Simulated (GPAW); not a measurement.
## Near-edge structure at the Ni K edge of NiSn (P6_3/mmc)

Aim: the near-edge shape at the Ni K edge of NiSn (P6_3/mmc), and what the core hole does to it.

Main program and level: GPAW 26.7.0; X-ray absorption from dipole matrix elements to empty bands, plane-wave PAW revPBE.

This is a report of a sequence of runs, with most program output left out.

**1. Set-up**

The structure is hexagonal, space group P6_3/mmc (No. 194). The conventional cell has a = 4.048 Å, b = 4.048 Å, c = 5.123 Å, α = 90.00°, β = 90.00°, γ = 120.00°. Nearest to Sn lie 6 Ni at 2.67 Å. Ni has 2 Ni at 2.56 Å and 6 Sn at 2.67 Å nearest. Farther neighbours are not listed.

As a file:

```xyz
4
Lattice="4.0480 0.0000 0.0000 -2.0240 3.5057 0.0000 0.0000 0.0000 5.1230" Properties=species:S:1:pos:R:3 pbc="T T T"
Sn    2.0240    1.1686    3.8422
Sn    0.0000    2.3371    1.2808
Ni    0.0000    0.0000    2.5615
Ni    0.0000    0.0000    0.0000
```

**2. The field without a hole**

The ground state comes first: it tells whether the system has a gap, which decides how the excited electron is treated.

Input file scf.py:

```python
import numpy as np
from ase import Atoms
from ase.parallel import parprint, paropen
from gpaw import GPAW, PW, FermiDirac, Mixer, MixerDif, setup_paths
from gpaw.test import gen
setup_paths.insert(0, '.')
gen('Ni', name='nch1s', xcname='revPBE', corehole=(1, 0, 0), write_xml=True)
from gpaw.mpi import world
world.barrier()

atoms = Atoms('Sn2Ni2',
    cell=[[4.048, 0, 0],
     [-2.024, 3.50567083, 0],
     [0, 0, 5.123]],
    scaled_positions=[[0.66666667, 0.33333333, 0.75],
     [0.33333333, 0.66666667, 0.25],
     [0, 0, 0.5],
     [0, 0, 0]],
    magmoms=[0.0, 0.0, 2.0, 2.0],
    pbc=True)
atoms.calc = calc = GPAW(legacy_gpaw=True, mode=PW(430), xc='revPBE', setups={2: 'nch1s'},
    kpts={'size': (7, 7, 5), 'gamma': True}, occupations=FermiDirac(0.05),
    charge=0, mixer=MixerDif(0.05, 8, 50), maxiter=150,
    convergence={'density': 0.0001}, txt='scf.txt')
energy = atoms.get_potential_energy() + calc.get_reference_energy()
ef = calc.get_fermi_level()
out = dict(energy=energy, fermi=ef, forces=atoms.get_forces().tolist(), magmoms=atoms.get_magnetic_moments().tolist())
parprint(f'all-electron energy {energy:.4f} eV, Fermi level {ef:.4f} eV')
ev = np.array([[calc.get_eigenvalues(k, s) for k in range(len(calc.get_ibz_k_points()))] for s in range(calc.get_number_of_spins())])
out['homo'], out['lumo'], out['counts'] = ev[ev < ef].max(), ev[ev > ef].min(), sorted(set((ev < ef).sum((0, 2)).tolist()))
out['filled'] = (ev[:, 0] < ef).sum(1).tolist()
import json
with paropen('out.json', 'w') as f:
    json.dump(out, f)
```

On the command line:

```console
> OMP_NUM_THREADS=1 mpirun -n 4 gpaw python scf.py
```

The job ended after 39 s (4 MPI ranks of Arm Neoverse V2, shared host; peak memory 0.29 GiB).

The mesh shows no gap, so the system is treated as a metal and the core electron is put at the Fermi level (neutral cell).

**3. Spectrum without a core hole, Ni atom 3**

This cheap baseline ignores the attraction of the hole: it shows the absorber's empty states as they are in the ground state. The data set with a hole of occupation 0 only carries the core orbital.

The absorber has 2 Ni at 2.56 Å and 6 Sn at 2.67 Å (distorted cubic, site symmetry -3m).

Input file xas.py:

```python
import numpy as np
from ase import Atoms
from ase.parallel import parprint, paropen
from gpaw import GPAW, PW, FermiDirac, Mixer, MixerDif, setup_paths
from gpaw.test import gen
setup_paths.insert(0, '.')
gen('Ni', name='nch1s', xcname='revPBE', corehole=(1, 0, 0), write_xml=True)
from gpaw.mpi import world
world.barrier()

atoms = Atoms('Sn2Ni2',
    cell=[[4.048, 0, 0],
     [-2.024, 3.50567083, 0],
     [0, 0, 5.123]],
    scaled_positions=[[0.66666667, 0.33333333, 0.75],
     [0.33333333, 0.66666667, 0.25],
     [0, 0, 0.5],
     [0, 0, 0]],
    magmoms=[0.0, 0.0, 2.0, 2.0],
    pbc=True)
atoms.calc = calc = GPAW(legacy_gpaw=True, mode=PW(430), xc='revPBE', setups={2: 'nch1s'},
    kpts={'size': (10, 10, 7), 'gamma': True}, occupations=FermiDirac(0.1),
    charge=0, mixer=MixerDif(0.05, 8, 50), maxiter=150,
    convergence={'density': 0.0001}, txt='scf.txt')
energy = atoms.get_potential_energy() + calc.get_reference_energy()
ef = calc.get_fermi_level()
out = dict(energy=energy, fermi=ef, forces=atoms.get_forces().tolist(), magmoms=atoms.get_magnetic_moments().tolist())
parprint(f'all-electron energy {energy:.4f} eV, Fermi level {ef:.4f} eV')
ev = np.array([[calc.get_eigenvalues(k, s) for k in range(len(calc.get_ibz_k_points()))] for s in range(calc.get_number_of_spins())])
out['homo'], out['lumo'], out['counts'] = ev[ev < ef].max(), ev[ev > ef].min(), sorted(set((ev < ef).sum((0, 2)).tolist()))
out['filled'] = (ev[:, 0] < ef).sum(1).tolist()

from ase.units import Ha
from gpaw.xas import dipole_matrix_elements
nb = int(calc.get_number_of_electrons() / 2) + 56
top, nb = nb, nb + 8 + nb // 12
nscf = calc.fixed_density(kpts={'size': (5, 5, 4), 'gamma': True}, nbands=nb,
    convergence={'bands': top, 'eigenstates': 1e-5}, maxiter=60, txt='nscf.txt')
cell = atoms.cell.array
ops = [cell.T @ U.T @ np.linalg.inv(cell.T) for U in nscf.wfs.kd.symmetry.op_scc]
E = np.arange(-25, 34, 0.1)
fwhm = np.interp(E, [4, 25], [1.44, 3.5])
Y, X, zero, highest = 0, 0, 1e9, 1e9
for spin in range(nscf.get_number_of_spins()):
    wfs = nscf.wfs
    A = dipole_matrix_elements(wfs.setups[2])
    eps = np.zeros((wfs.kd.nibzkpts, nb))
    d = np.zeros((3, A.shape[1], wfs.kd.nibzkpts, nb), complex)
    for kpt in wfs.kpt_u:
        if kpt.s == spin and 2 in kpt.P_ani:
            eps[kpt.k] = kpt.eps_n * Ha
            d[:, :, kpt.k] = (kpt.weight * wfs.nspins / 2) ** 0.5 * np.inner(A, kpt.P_ani[2])
    world.sum(eps)
    world.sum(d)
    T = np.einsum('amkn,bmkn->abkn', d, d.conj()).real
    T = sum(np.einsum('ai,ijkn,bj->abkn', R, T, R) for R in ops) / len(ops)
    empty = eps > ef
    zero, highest = min(zero, eps[empty].min()), min(highest, eps[:, top - 1].min())
    lines = [(eps, T, empty)] if spin == 0 else lines + [(eps, T, empty)]
for eps, T, empty in lines:
    f = np.einsum('aakn->akn', T).reshape(3, -1)
    x = eps.ravel() - zero
    w = np.interp(x, E, fwhm) / 2.35482
    g = np.exp(-0.5 * ((E[:, None] - x) / w) ** 2) / (w * (2 * np.pi) ** 0.5)
    Y = Y + (f * empty.ravel()) @ g.T
    X = X + (f * ~empty.ravel()) @ g.T
out.update(E=E.round(2).tolist(), xas=Y.tolist(), xes=X.tolist(), zero=zero, valid=highest - zero, nk=len(eps), nb=nb)
for i in range(0, len(E), 10):
    parprint(f'{E[i]:7.2f}', *(f'{v:10.3e}' for v in Y[:, i]))
import json
with paropen('out.json', 'w') as f:
    json.dump(out, f)
```

On the command line:

```console
> OMP_NUM_THREADS=1 mpirun -n 4 gpaw python xas.py
```

Run time: 1.9 min. Hardware: 4 MPI ranks; peak memory 0.47 GiB; 7.6 min of CPU time.

The Ni K spectrum, Ni atom 3, no core hole (energy from the lowest empty level; intensity scaled to a mean of 1 over the first 20 eV; polarised curves are means over the symmetry-equivalent atoms):

| E (eV) | isotropic | ε ⊥ c | ε ∥ c |
| --- | --- | --- | --- |
| -2.0 | 0.00 | 0.00 | 0.00 |
| -1.5 | 0.01 | 0.01 | 0.00 |
| -1.0 | 0.04 | 0.05 | 0.01 |
| -0.5 | 0.14 | 0.18 | 0.05 |
| 0.0 | 0.31 | 0.40 | 0.13 |
| 0.5 | 0.47 | 0.60 | 0.22 |
| 1.0 | 0.53 | 0.69 | 0.22 |
| 1.5 | 0.50 | 0.65 | 0.19 |
| 2.0 | 0.46 | 0.58 | 0.22 |
| 2.5 | 0.49 | 0.57 | 0.33 |
| 3.0 | 0.53 | 0.57 | 0.44 |
| 3.5 | 0.50 | 0.52 | 0.44 |
| 4.0 | 0.42 | 0.44 | 0.39 |
| 4.5 | 0.37 | 0.38 | 0.35 |
| 5.0 | 0.37 | 0.37 | 0.35 |
| 5.5 | 0.43 | 0.44 | 0.42 |
| 6.0 | 0.57 | 0.58 | 0.55 |
| 6.5 | 0.77 | 0.79 | 0.72 |
| 7.0 | 0.98 | 1.04 | 0.86 |
| 7.5 | 1.19 | 1.28 | 1.01 |
| 8.0 | 1.32 | 1.39 | 1.20 |
| 8.5 | 1.39 | 1.37 | 1.42 |
| 9.0 | 1.41 | 1.33 | 1.59 |
| 9.5 | 1.41 | 1.31 | 1.62 |
| 10.0 | 1.38 | 1.33 | 1.49 |
| 10.5 | 1.36 | 1.37 | 1.32 |
| 11.0 | 1.32 | 1.38 | 1.22 |
| 11.5 | 1.25 | 1.31 | 1.14 |
| 12.0 | 1.14 | 1.19 | 1.06 |
| 12.5 | 1.05 | 1.07 | 0.99 |
| 13.0 | 1.01 | 1.03 | 0.98 |
| 13.5 | 1.05 | 1.04 | 1.05 |
| 14.0 | 1.12 | 1.11 | 1.16 |
| 14.5 | 1.21 | 1.20 | 1.24 |
| 15.0 | 1.28 | 1.30 | 1.26 |
| 15.5 | 1.34 | 1.39 | 1.23 |
| 16.0 | 1.38 | 1.48 | 1.18 |
| 16.5 | 1.42 | 1.54 | 1.16 |
| 17.0 | 1.45 | 1.58 | 1.18 |
| 17.5 | 1.45 | 1.57 | 1.20 |
| 18.0 | 1.40 | 1.49 | 1.22 |
| 18.5 | 1.30 | 1.34 | 1.22 |
| 19.0 | 1.18 | 1.16 | 1.21 |
| 19.5 | 1.06 | 0.98 | 1.22 |
| 20.0 | 0.99 | 0.86 | 1.24 |
| 20.5 | 0.96 | 0.81 | 1.26 |
| 21.0 | 0.97 | 0.81 | 1.27 |
| 21.5 | 0.99 | 0.84 | 1.27 |
| 22.0 | 0.99 | 0.87 | 1.24 |
| 22.5 | 0.97 | 0.86 | 1.19 |
| 23.0 | 0.93 | 0.83 | 1.13 |
| 23.5 | 0.87 | 0.78 | 1.06 |
| 24.0 | 0.82 | 0.74 | 1.00 |
| 24.5 | 0.79 | 0.72 | 0.94 |
| 25.0 | 0.79 | 0.73 | 0.91 |
| 25.5 | 0.81 | 0.77 | 0.89 |
| 26.0 | 0.85 | 0.83 | 0.90 |
| 26.5 | 0.91 | 0.90 | 0.91 |
| 27.0 | 0.96 | 0.98 | 0.93 |
| 27.5 | 1.01 | 1.04 | 0.94 |
| 28.0 | 1.04 | 1.08 | 0.95 |
| 28.5 | 1.05 | 1.09 | 0.96 |
| 29.0 | 1.04 | 1.08 | 0.98 |
| 29.5 | 1.03 | 1.05 | 1.01 |
| 30.0 | 1.02 | 1.02 | 1.03 |
| 30.5 | 1.02 | 1.00 | 1.04 |
| 31.0 | 1.02 | 1.01 | 1.04 |
| 31.5 | 1.02 | 1.02 | 1.03 |
| 32.0 | 1.03 | 1.05 | 1.00 |

Main maxima below 30 eV (height): 1.0 eV (0.53), 3.0 eV (0.53), 9.2 eV (1.42), 17.3 eV (1.45), 21.9 eV (0.99) and 28.6 eV (1.05). A K edge sees empty p states, which here mix into the lowest empty bands, so that weight starts at the zero.

The same matrix elements for filled bands give the Ni K emission of Ni atom 3 (ground-state approximation; energy from the lowest empty level, largest value 1):

| E (eV) | emission |
| --- | --- |
| -24.00 | 0.00 |
| -23.25 | 0.00 |
| -22.50 | 0.00 |
| -21.75 | 0.02 |
| -21.00 | 0.04 |
| -20.25 | 0.01 |
| -19.50 | 0.00 |
| -18.75 | 0.00 |
| -18.00 | 0.00 |
| -17.25 | 0.00 |
| -16.50 | 0.00 |
| -15.75 | 0.00 |
| -15.00 | 0.00 |
| -14.25 | 0.00 |
| -13.50 | 0.00 |
| -12.75 | 0.00 |
| -12.00 | 0.00 |
| -11.25 | 0.00 |
| -10.50 | 0.02 |
| -9.75 | 0.05 |
| -9.00 | 0.13 |
| -8.25 | 0.21 |
| -7.50 | 0.31 |
| -6.75 | 0.26 |
| -6.00 | 0.13 |
| -5.25 | 0.16 |
| -4.50 | 0.30 |
| -3.75 | 0.46 |
| -3.00 | 0.62 |
| -2.25 | 0.87 |
| -1.50 | 0.99 |
| -0.75 | 0.76 |
| 0.00 | 0.36 |
| 0.75 | 0.07 |
| 1.50 | 0.00 |
| 2.25 | 0.00 |
| 3.00 | 0.00 |

Emission maxima: -7.4 eV (0.31) and -1.6 eV (1.00).

**4. Supercell without a hole, the energy reference**

The photon energy needs a difference of total energies, so the cell and mesh of the coming hole run are first run without a hole.

scf.py, as its differences from that of step 2:

```diff
@@ -10,14 +10,22 @@
 
-atoms = Atoms('Sn2Ni2',
-    cell=[[4.048, 0, 0],
-     [-2.024, 3.50567083, 0],
-     [0, 0, 5.123]],
-    scaled_positions=[[0.66666667, 0.33333333, 0.75],
-     [0.33333333, 0.66666667, 0.25],
-     [0, 0, 0.5],
-     [0, 0, 0]],
-    magmoms=[0.0, 0.0, 2.0, 2.0],
+atoms = Atoms('Sn6Ni6',
+    cell=[[2.024, 3.50567083, -5.123],
+     [2.024, -3.50567083, -5.123],
+     [-4.048, 0, -5.123]],
+    scaled_positions=[[0.08333333, 0.75, 0.41666667],
+     [0.41666667, 0.08333333, 0.75],
+     [0.75, 0.41666667, 0.08333333],
+     [0.25, 0.58333333, 0.91666667],
+     [0.58333333, 0.91666667, 0.25],
+     [0.91666667, 0.25, 0.58333333],
+     [0.83333333, 0.83333333, 0.83333333],
+     [0.16666667, 0.16666667, 0.16666667],
+     [0.5, 0.5, 0.5],
+     [0, 0, 0],
+     [0.33333333, 0.33333333, 0.33333333],
+     [0.66666667, 0.66666667, 0.66666667]],
+    magmoms=[0.0, 0.0, 0.0, 0.0, 0.0, 0.0, 2.0, 2.0, 2.0, 2.0, 2.0, 2.0],
     pbc=True)
-atoms.calc = calc = GPAW(legacy_gpaw=True, mode=PW(430), xc='revPBE', setups={2: 'nch1s'},
-    kpts={'size': (7, 7, 5), 'gamma': True}, occupations=FermiDirac(0.05),
+atoms.calc = calc = GPAW(legacy_gpaw=True, mode=PW(430), xc='revPBE', setups={6: 'nch1s'},
+    kpts={'size': (3, 3, 3), 'gamma': True}, occupations=FermiDirac(0.1),
     charge=0, mixer=MixerDif(0.05, 8, 50), maxiter=150,
```

On the command line:

```console
> OMP_NUM_THREADS=1 mpirun -n 4 gpaw python scf.py
```

Run time: 1.9 min. Hardware: 4 MPI ranks; peak memory 0.56 GiB.

Reference energy: -1256400.583 eV with the cores included.

**5. Spectrum with XCH, Ni atom 3**

The holes are 6.5 Å apart. In GPAW the data set carries the hole's charge, so charge=0 means a charged cell and charge=-1 a neutral one. The excited electron is kept in the cell, where it fills the lowest empty states and screens the hole. After the field has converged, empty bands are computed with the density fixed and the dipole matrix elements are summed.

xas.py, as its differences from that of step 3:

```diff
@@ -6,3 +6,3 @@
 setup_paths.insert(0, '.')
-gen('Ni', name='nch1s', xcname='revPBE', corehole=(1, 0, 0), write_xml=True)
+gen('Ni', name='fch1s', xcname='revPBE', corehole=(1, 0, 1), write_xml=True)
 from gpaw.mpi import world
@@ -10,15 +10,23 @@
 
-atoms = Atoms('Sn2Ni2',
-    cell=[[4.048, 0, 0],
-     [-2.024, 3.50567083, 0],
-     [0, 0, 5.123]],
-    scaled_positions=[[0.66666667, 0.33333333, 0.75],
-     [0.33333333, 0.66666667, 0.25],
-     [0, 0, 0.5],
-     [0, 0, 0]],
-    magmoms=[0.0, 0.0, 2.0, 2.0],
+atoms = Atoms('Sn6Ni6',
+    cell=[[2.024, 3.50567083, -5.123],
+     [2.024, -3.50567083, -5.123],
+     [-4.048, 0, -5.123]],
+    scaled_positions=[[0.08333333, 0.75, 0.41666667],
+     [0.41666667, 0.08333333, 0.75],
+     [0.75, 0.41666667, 0.08333333],
+     [0.25, 0.58333333, 0.91666667],
+     [0.58333333, 0.91666667, 0.25],
+     [0.91666667, 0.25, 0.58333333],
+     [0.83333333, 0.83333333, 0.83333333],
+     [0.16666667, 0.16666667, 0.16666667],
+     [0.5, 0.5, 0.5],
+     [0, 0, 0],
+     [0.33333333, 0.33333333, 0.33333333],
+     [0.66666667, 0.66666667, 0.66666667]],
+    magmoms=[0.0, 0.0, 0.0, 0.0, 0.0, 0.0, 2.0, 2.0, 2.0, 2.0, 2.0, 2.0],
     pbc=True)
-atoms.calc = calc = GPAW(legacy_gpaw=True, mode=PW(430), xc='revPBE', setups={2: 'nch1s'},
-    kpts={'size': (10, 10, 7), 'gamma': True}, occupations=FermiDirac(0.1),
-    charge=0, mixer=MixerDif(0.05, 8, 50), maxiter=150,
+atoms.calc = calc = GPAW(legacy_gpaw=True, mode=PW(430), xc='revPBE', setups={6: 'fch1s'},
+    kpts={'size': (3, 3, 3), 'gamma': True}, occupations=FermiDirac(0.1),
+    charge=-1, mixer=MixerDif(0.05, 8, 50), maxiter=150,
     convergence={'density': 0.0001}, txt='scf.txt')
@@ -34,5 +42,5 @@
 from gpaw.xas import dipole_matrix_elements
-nb = int(calc.get_number_of_electrons() / 2) + 56
+nb = int(calc.get_number_of_electrons() / 2) + 162
 top, nb = nb, nb + 8 + nb // 12
-nscf = calc.fixed_density(kpts={'size': (5, 5, 4), 'gamma': True}, nbands=nb,
+nscf = calc.fixed_density(kpts={'size': (3, 3, 3), 'gamma': True}, nbands=nb,
     convergence={'bands': top, 'eigenstates': 1e-5}, maxiter=60, txt='nscf.txt')
@@ -40,3 +48,3 @@
 ops = [cell.T @ U.T @ np.linalg.inv(cell.T) for U in nscf.wfs.kd.symmetry.op_scc]
-E = np.arange(-25, 34, 0.1)
+E = np.arange(-6, 34, 0.1)
 fwhm = np.interp(E, [4, 25], [1.44, 3.5])
@@ -45,3 +53,3 @@
     wfs = nscf.wfs
-    A = dipole_matrix_elements(wfs.setups[2])
+    A = dipole_matrix_elements(wfs.setups[6])
     eps = np.zeros((wfs.kd.nibzkpts, nb))
@@ -49,5 +57,5 @@
     for kpt in wfs.kpt_u:
-        if kpt.s == spin and 2 in kpt.P_ani:
+        if kpt.s == spin and 6 in kpt.P_ani:
             eps[kpt.k] = kpt.eps_n * Ha
-            d[:, :, kpt.k] = (kpt.weight * wfs.nspins / 2) ** 0.5 * np.inner(A, kpt.P_ani[2])
+            d[:, :, kpt.k] = (kpt.weight * wfs.nspins / 2) ** 0.5 * np.inner(A, kpt.P_ani[6])
     world.sum(eps)
```

On the command line:

```console
> OMP_NUM_THREADS=1 mpirun -n 4 gpaw python xas.py
```

Run time: 6.7 min. Hardware: 4 MPI ranks; peak memory 0.87 GiB; 27 min of CPU time.

The Ni K spectrum, Ni atom 3, excited-electron core hole (neutral cell) (energy from the lowest empty level; intensity scaled to a mean of 1 over the first 20 eV; polarised curves are means over the symmetry-equivalent atoms):

| E (eV) | isotropic | ε ⊥ c | ε ∥ c |
| --- | --- | --- | --- |
| -2.0 | 0.00 | 0.00 | 0.00 |
| -1.4 | 0.01 | 0.01 | 0.00 |
| -0.8 | 0.05 | 0.07 | 0.01 |
| -0.2 | 0.20 | 0.27 | 0.05 |
| 0.4 | 0.39 | 0.53 | 0.11 |
| 1.0 | 0.47 | 0.60 | 0.20 |
| 1.6 | 0.50 | 0.59 | 0.30 |
| 2.2 | 0.54 | 0.64 | 0.33 |
| 2.8 | 0.55 | 0.64 | 0.36 |
| 3.4 | 0.48 | 0.50 | 0.43 |
| 4.0 | 0.38 | 0.38 | 0.40 |
| 4.6 | 0.37 | 0.38 | 0.34 |
| 5.2 | 0.46 | 0.50 | 0.38 |
| 5.8 | 0.68 | 0.72 | 0.59 |
| 6.4 | 0.99 | 1.00 | 0.96 |
| 7.0 | 1.22 | 1.20 | 1.26 |
| 7.6 | 1.30 | 1.29 | 1.31 |
| 8.2 | 1.41 | 1.43 | 1.38 |
| 8.8 | 1.57 | 1.58 | 1.55 |
| 9.4 | 1.57 | 1.59 | 1.52 |
| 10.0 | 1.38 | 1.43 | 1.30 |
| 10.6 | 1.18 | 1.19 | 1.16 |
| 11.2 | 1.08 | 1.03 | 1.20 |
| 11.8 | 1.09 | 1.01 | 1.25 |
| 12.4 | 1.14 | 1.10 | 1.21 |
| 13.0 | 1.16 | 1.20 | 1.09 |
| 13.6 | 1.14 | 1.22 | 0.99 |
| 14.2 | 1.13 | 1.20 | 0.97 |
| 14.8 | 1.14 | 1.21 | 1.01 |
| 15.4 | 1.22 | 1.28 | 1.09 |
| 16.0 | 1.32 | 1.39 | 1.18 |
| 16.6 | 1.40 | 1.45 | 1.28 |
| 17.2 | 1.39 | 1.42 | 1.32 |
| 17.8 | 1.30 | 1.30 | 1.29 |
| 18.4 | 1.16 | 1.15 | 1.18 |
| 19.0 | 1.03 | 1.01 | 1.08 |
| 19.6 | 0.94 | 0.90 | 1.04 |
| 20.2 | 0.90 | 0.82 | 1.07 |
| 20.8 | 0.89 | 0.77 | 1.13 |
| 21.4 | 0.89 | 0.74 | 1.18 |
| 22.0 | 0.86 | 0.71 | 1.17 |
| 22.6 | 0.82 | 0.68 | 1.10 |
| 23.2 | 0.78 | 0.66 | 1.00 |
| 23.8 | 0.75 | 0.67 | 0.90 |
| 24.4 | 0.75 | 0.72 | 0.83 |
| 25.0 | 0.79 | 0.78 | 0.80 |
| 25.6 | 0.83 | 0.84 | 0.82 |
| 26.2 | 0.89 | 0.90 | 0.85 |
| 26.8 | 0.92 | 0.94 | 0.89 |
| 27.4 | 0.94 | 0.96 | 0.91 |
| 28.0 | 0.94 | 0.96 | 0.90 |
| 28.6 | 0.93 | 0.96 | 0.87 |
| 29.2 | 0.93 | 0.97 | 0.85 |
| 29.8 | 0.94 | 0.97 | 0.87 |
| 30.4 | 0.95 | 0.97 | 0.91 |
| 31.0 | 0.96 | 0.96 | 0.95 |
| 31.6 | 0.97 | 0.96 | 0.98 |

Main maxima below 30 eV (height): 2.7 eV (0.55), 9.1 eV (1.60), 13.0 eV (1.16) and 16.9 eV (1.40). 

The total-energy difference is 8330.11 eV.

[end of part 1 of 2]

[Logs are printed without paths, hosts, clocks, repeated set-up lines and the standing remarks that a program may print on its own settings, such as how far it seeks lower states.]

[Hosts, paths, dates, database ids (printed as entryN), source tags and the programs' standing remarks are cut or masked in the printed files.]

[Lists of maxima count a maximum above −3 eV only where it reaches 4 % of the highest in the window and stands out from its surroundings by 2 % of it (1.5 % where it reaches 55 %); shoulders and weaker maxima are passed over, and of the rest the first, up to two pre-edge ones and the few strongest are named.]
